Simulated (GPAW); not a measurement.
# Energy-loss spectra of GaAs at finite momentum

Aim: the loss function of GaAs against energy and momentum transfer, as electron energy-loss or inelastic X-ray scattering sees it.

Main program and level: GPAW 26.7.0; DFT, PBE, plane-wave PAW (GPAW data sets), scalar-relativistic, RPA, finite momentum transfer.

**1. Set-up**

It takes space group F-43m (No. 216, cubic). The conventional cell has a = 5.654 Å, b = 5.654 Å, c = 5.654 Å, α = 90.00°, β = 90.00°, γ = 90.00°. Nearest to As lie 4 Ga at 2.45 Å. Nearest to Ga lie 4 As at 2.45 Å. Farther neighbours are not listed.

**2. Ground state**

First the ground state: is it a metal or has it a gap?

This step: DFT, PBE, plane-wave PAW (GPAW data sets), scalar-relativistic, ground state (GPAW 26.7.0).

Input file gs.py:

```python
from ase import Atoms
from ase.dft.bandgap import bandgap
from gpaw import GPAW, PW, FermiDirac

atoms = Atoms(['As', 'Ga'],
              cell=[[0.000000000000, 2.826850000000, 2.826850000000],
                    [2.826850000000, 0.000000000000, 2.826850000000],
                    [2.826850000000, 2.826850000000, 0.000000000000]],
              scaled_positions=[[0.750000000000, 0.750000000000, 0.750000000000],
                                [0.000000000000, 0.000000000000, 0.000000000000]],
              pbc=[True, True, True])
atoms.calc = GPAW(mode=PW(500), xc='PBE', kpts={'size': (7, 7, 7), 'gamma': True},
                  occupations=FermiDirac(0.05), maxiter=150, txt='gs.txt')
print('energy (eV)', atoms.get_potential_energy())
print('Fermi level (eV)', atoms.calc.get_fermi_level())
print('valence electrons', atoms.calc.get_number_of_electrons())
print('gap (eV)', bandgap(atoms.calc, output=None)[0])
print('direct gap (eV)', bandgap(atoms.calc, direct=True, output=None)[0])
atoms.calc.write('gs.gpw')
```

Run with:

```
> OMP_NUM_THREADS=1 python gs.py
```

Numbers of over 12 decimals in the logs are rounded to 6 here.

Output:

```text
__  _  _
 | _ |_)|_||  |
 |__||  | ||/\| - 26.7.0

Versions:
  Python: 3.12.14
  ASE:    3.29.0
  Numpy:  2.5.5
  Scipy:  1.18.1
  Libxc:  7.0.0

Input parameters:
  mode=PW(ecut=500.0),
  kpts=MonkhorstPack(size=(7, 7, 7), gamma=True),
  maxiter=150,
  occupations=Occupations(name='fermi-dirac', width=0.05, fixmagmom=False),
  xc=XC(name='PBE')

Diagonalizing LCAO Hamiltonian
Converting LCAO to pw mode

[...]
|          1 |         4.924 |     1.997 |
|          2 |         4.924 |     1.997 |
[...]
|          6 |         8.695 |     0.000 |
|          7 |         8.695 |     0.000 |

Gap: 0.586 eV
Transition (v -> c):
  (s=0, k=0, n=3, [0.00, 0.00, 0.00]) -> (s=0, k=0, n=4, [0.00, 0.00, 0.00])
No difference between direct/indirect transitions

--- standard output ---
energy (eV) -8.223014
Fermi level (eV) 5.244616
valence electrons 8.0
gap (eV) 0.585943
direct gap (eV) 0.585943
[key lines of the parts left out:]
Converged in 8 steps
Free energy:      -8.223024
dipole moment: (-10.954578, -10.954578, -10.954578)  # |e|*Ang
```

Run time: 4.1 s. Hardware: 1 thread of Intel Xeon Platinum 8488C (Sapphire Rapids), shared host; peak memory 0.14 GiB.

Read-outs, printed or worked out from the files:

* energy: -8.223 eV
* Fermi energy: 5.245 eV
* gap on the k-mesh: 0.5859 eV
* direct gap on the mesh: 0.5859 eV
* electrons: 8

There is a gap, 0.59 eV on this mesh (points off the mesh can give less).

**3. Bands for the response**

At the fixed density, many empty bands are solved on the mesh of the response, since the spectrum sums over them.

This step: DFT, PBE, plane-wave PAW (GPAW data sets), scalar-relativistic, bands at fixed density (GPAW 26.7.0).

Input file nscf.py:

```python
from ase.dft.bandgap import bandgap
from gpaw import GPAW, FermiDirac

calc = GPAW('gs.gpw').fixed_density(kpts={'size': (11, 11, 11), 'gamma': True}, nbands=33, convergence={'bands': 27},
                                    occupations=FermiDirac(0.001), txt='nscf.txt')
print('gap (eV)', bandgap(calc, output=None)[0])
print('direct gap (eV)', bandgap(calc, direct=True, output=None)[0])
print('top band over the Fermi level (eV)', min(calc.get_eigenvalues(kpt=k)[26] for k in range(len(calc.get_ibz_k_points()))) - calc.get_fermi_level())
calc.write('full.gpw', mode='all')
```

Run with:

```
> OMP_NUM_THREADS=1 python nscf.py
```

Output:

```text
Diagonalizing LCAO Hamiltonian
Converting LCAO to pw mode
convergence criteria:
- Maximum integral of absolute [eigenst]ate change: 4e-08 eV^2 / valence electron
maximum number of iterations: 150

SCF iterations
|iter     |      energy | eigst |  dens |
|iter:   1||             | +3.50 |       |
|iter:   2||             | +1.74 |       |
|iter:   3||             | -0.46 |       |
[...]
|iter:   7||             | -6.54 |       |
|iter:   8||             | -7.35 |       |
|iter:   9||             | -8.04c|       |
SCF steps: 9
  __  _  _
 | _ |_)|_||  |
 |__||  | ||/\| - 26.7.0

Versions:
  Python: 3.12.14
  ASE:    3.29.0
  Numpy:  2.5.5
  Scipy:  1.18.1
  Libxc:  7.0.0

Input parameters:
  mode=PW(ecut=500.0),
  convergence={'bands': 27},
  gpts=array([21, 21, 21]),
  kpts=MonkhorstPack(size=(11, 11, 11), gamma=True),
  maxiter=150,
  nbands=33,
  occupations=Occupations(name='fermi-dirac', width=0.001, fixmagmom=False),
  parallel={},
  xc=XC(name='PBE')

--- standard output ---
gap (eV) 0.585943
direct gap (eV) 0.585943
top band over the Fermi level (eV) 27.531443
```

Elapsed: 27 s, on 1 thread; peak memory 0.19 GiB.

**4. Loss at finite momentum**

The inverse dielectric function at finite momentum is what electrons and inelastic X-rays measure.

This step: DFT, PBE, plane-wave PAW (GPAW data sets), scalar-relativistic, RPA, finite momentum transfer (GPAW 26.7.0).

Input file eels.py:

```python
import numpy as np
from gpaw.response.df import DielectricFunction

df = DielectricFunction('full.gpw', frequencies={'type': 'nonlinear', 'domega0': 0.03, 'omega2': 8},
                        ecut=50,
                        eta=0.15,
                        nbands=27,
                        txt='df.txt')
for i, q_c in enumerate([[0.0909090909, 0.0000000000, 0.0000000000], [0.1818181818, 0.0000000000, 0.0000000000], [0.2727272727, 0.0000000000, 0.0000000000], [0.3636363636, 0.0000000000, 0.0000000000]]):
    df.get_eels_spectrum(xc='RPA', q_c=np.array(q_c), filename=f'eels_{i}.csv')
```

Run with:

```
> OMP_NUM_THREADS=1 python eels.py
```

Output:

```text
Using integrator: PointIntegrator
NonLinearFrequencyDescriptor(from 0.000 to 46.201 eV, 455 points)
Nonperiodic BCs:  [False False False]
Using integrator: PointIntegrator
NonLinearFrequencyDescriptor(from 0.000 to 46.201 eV, 455 points)
Nonperiodic BCs:  [False False False]

Calculating chi0 body with:
    Ground state adapter containing:
    Number of spins: 1
    Number of kpoints: 1331
    Number of irreducible kpoints: 56
    Number of completely occupied states: 4
    Number of partially occupied states: 4

    Linear response parametrization:
    q_c: [0.0909090909, 0.0, 0.0]
    Number of frequency points: 455
    Planewave cutoff: 50.0
    Number of bands: 27
    Number of planewaves: 36
    Broadening (eta): 0.15

Integrating chi0 body.

Symmetries of q_c:
    Direct symmetries (Uq -> q): 6
    Indirect symmetries (TUq -> q): 0
In total 6 allowed symmetries.

286 groups of equivalent kpoints. 78.512397% reduction.

Integral kind: spectral function
```

Elapsed: 27 s, on 1 thread; peak memory 0.23 GiB.

Read-outs, printed or worked out from the files:

| Quantity | Value |
| --- | --- |
| centre of weight of the strongest loss peak in the window | 16.77 eV |

The momentum lies along (-0.58, 0.58, 0.58); shown as far as the bands summed reach, 27 eV; sum at mesh points, not converged in k. Table of loss function −Im 1/ε(q,E) by energy loss; read off at these points:

```
energy loss (eV)  q = 0.17 Å⁻¹  q = 0.35 Å⁻¹  q = 0.52 Å⁻¹  q = 0.70 Å⁻¹
             0.0             0             0             0             0
             2.0        0.0146       0.00505       0.00355       0.00330
             4.0        0.0513        0.0528        0.0443        0.0289
             6.0         0.115        0.0898        0.0973        0.0902
             8.0         0.179         0.204         0.156         0.151
            10.0         0.308         0.381         0.318         0.233
            12.0         0.552         0.505         0.505         0.419
            14.0          1.51          1.18         0.962         0.696
            16.0          2.76          2.76          2.17          1.51
            16.3          3.38          2.93          2.19          1.40
            18.0          2.58          2.99          3.00          2.32
            18.3          2.51          2.72          2.76          2.64
            20.0          1.18          1.28          1.58          2.12
            22.0         0.525         0.624         0.831          1.19
            24.0         0.333         0.409         0.471         0.626
            26.0         0.299         0.305         0.333         0.369
```

The loss function −Im 1/ε(q,E) (q = 0.17 Å⁻¹) has its highest peak at 16.3 eV.

**5. Outcome**

```yaml
centre_of_weight_of_the_strongest_loss_peak_in_the_window: 16.8 eV
```

**Reading.** At q = 0.17 Å⁻¹ the loss function has distinct maxima near 16.3 eV. Loss at finite momentum: the centre of weight of the main loss peak, taken over the points above half height, moves from 16.8 eV at q = 0.17 Å⁻¹ to 18.7 eV at 0.70 Å⁻¹. Heights and fine structure depend on the k-mesh and the broadening typed. The window ends at 27 eV, and stronger loss can lie above it. Excitons are missing, and the PBE gap sets the onset of loss too low as a rule.

[Machine, clock and banner lines and Python warnings are left out of the logs.]

[Logs are printed without paths, hosts, clocks, repeated set-up lines and the standing remarks that a program may print on its own settings, such as how far it seeks lower states.]

[Hosts, paths, dates, database ids (printed as entryN), source tags and the programs' standing remarks are cut or masked in the printed files.]
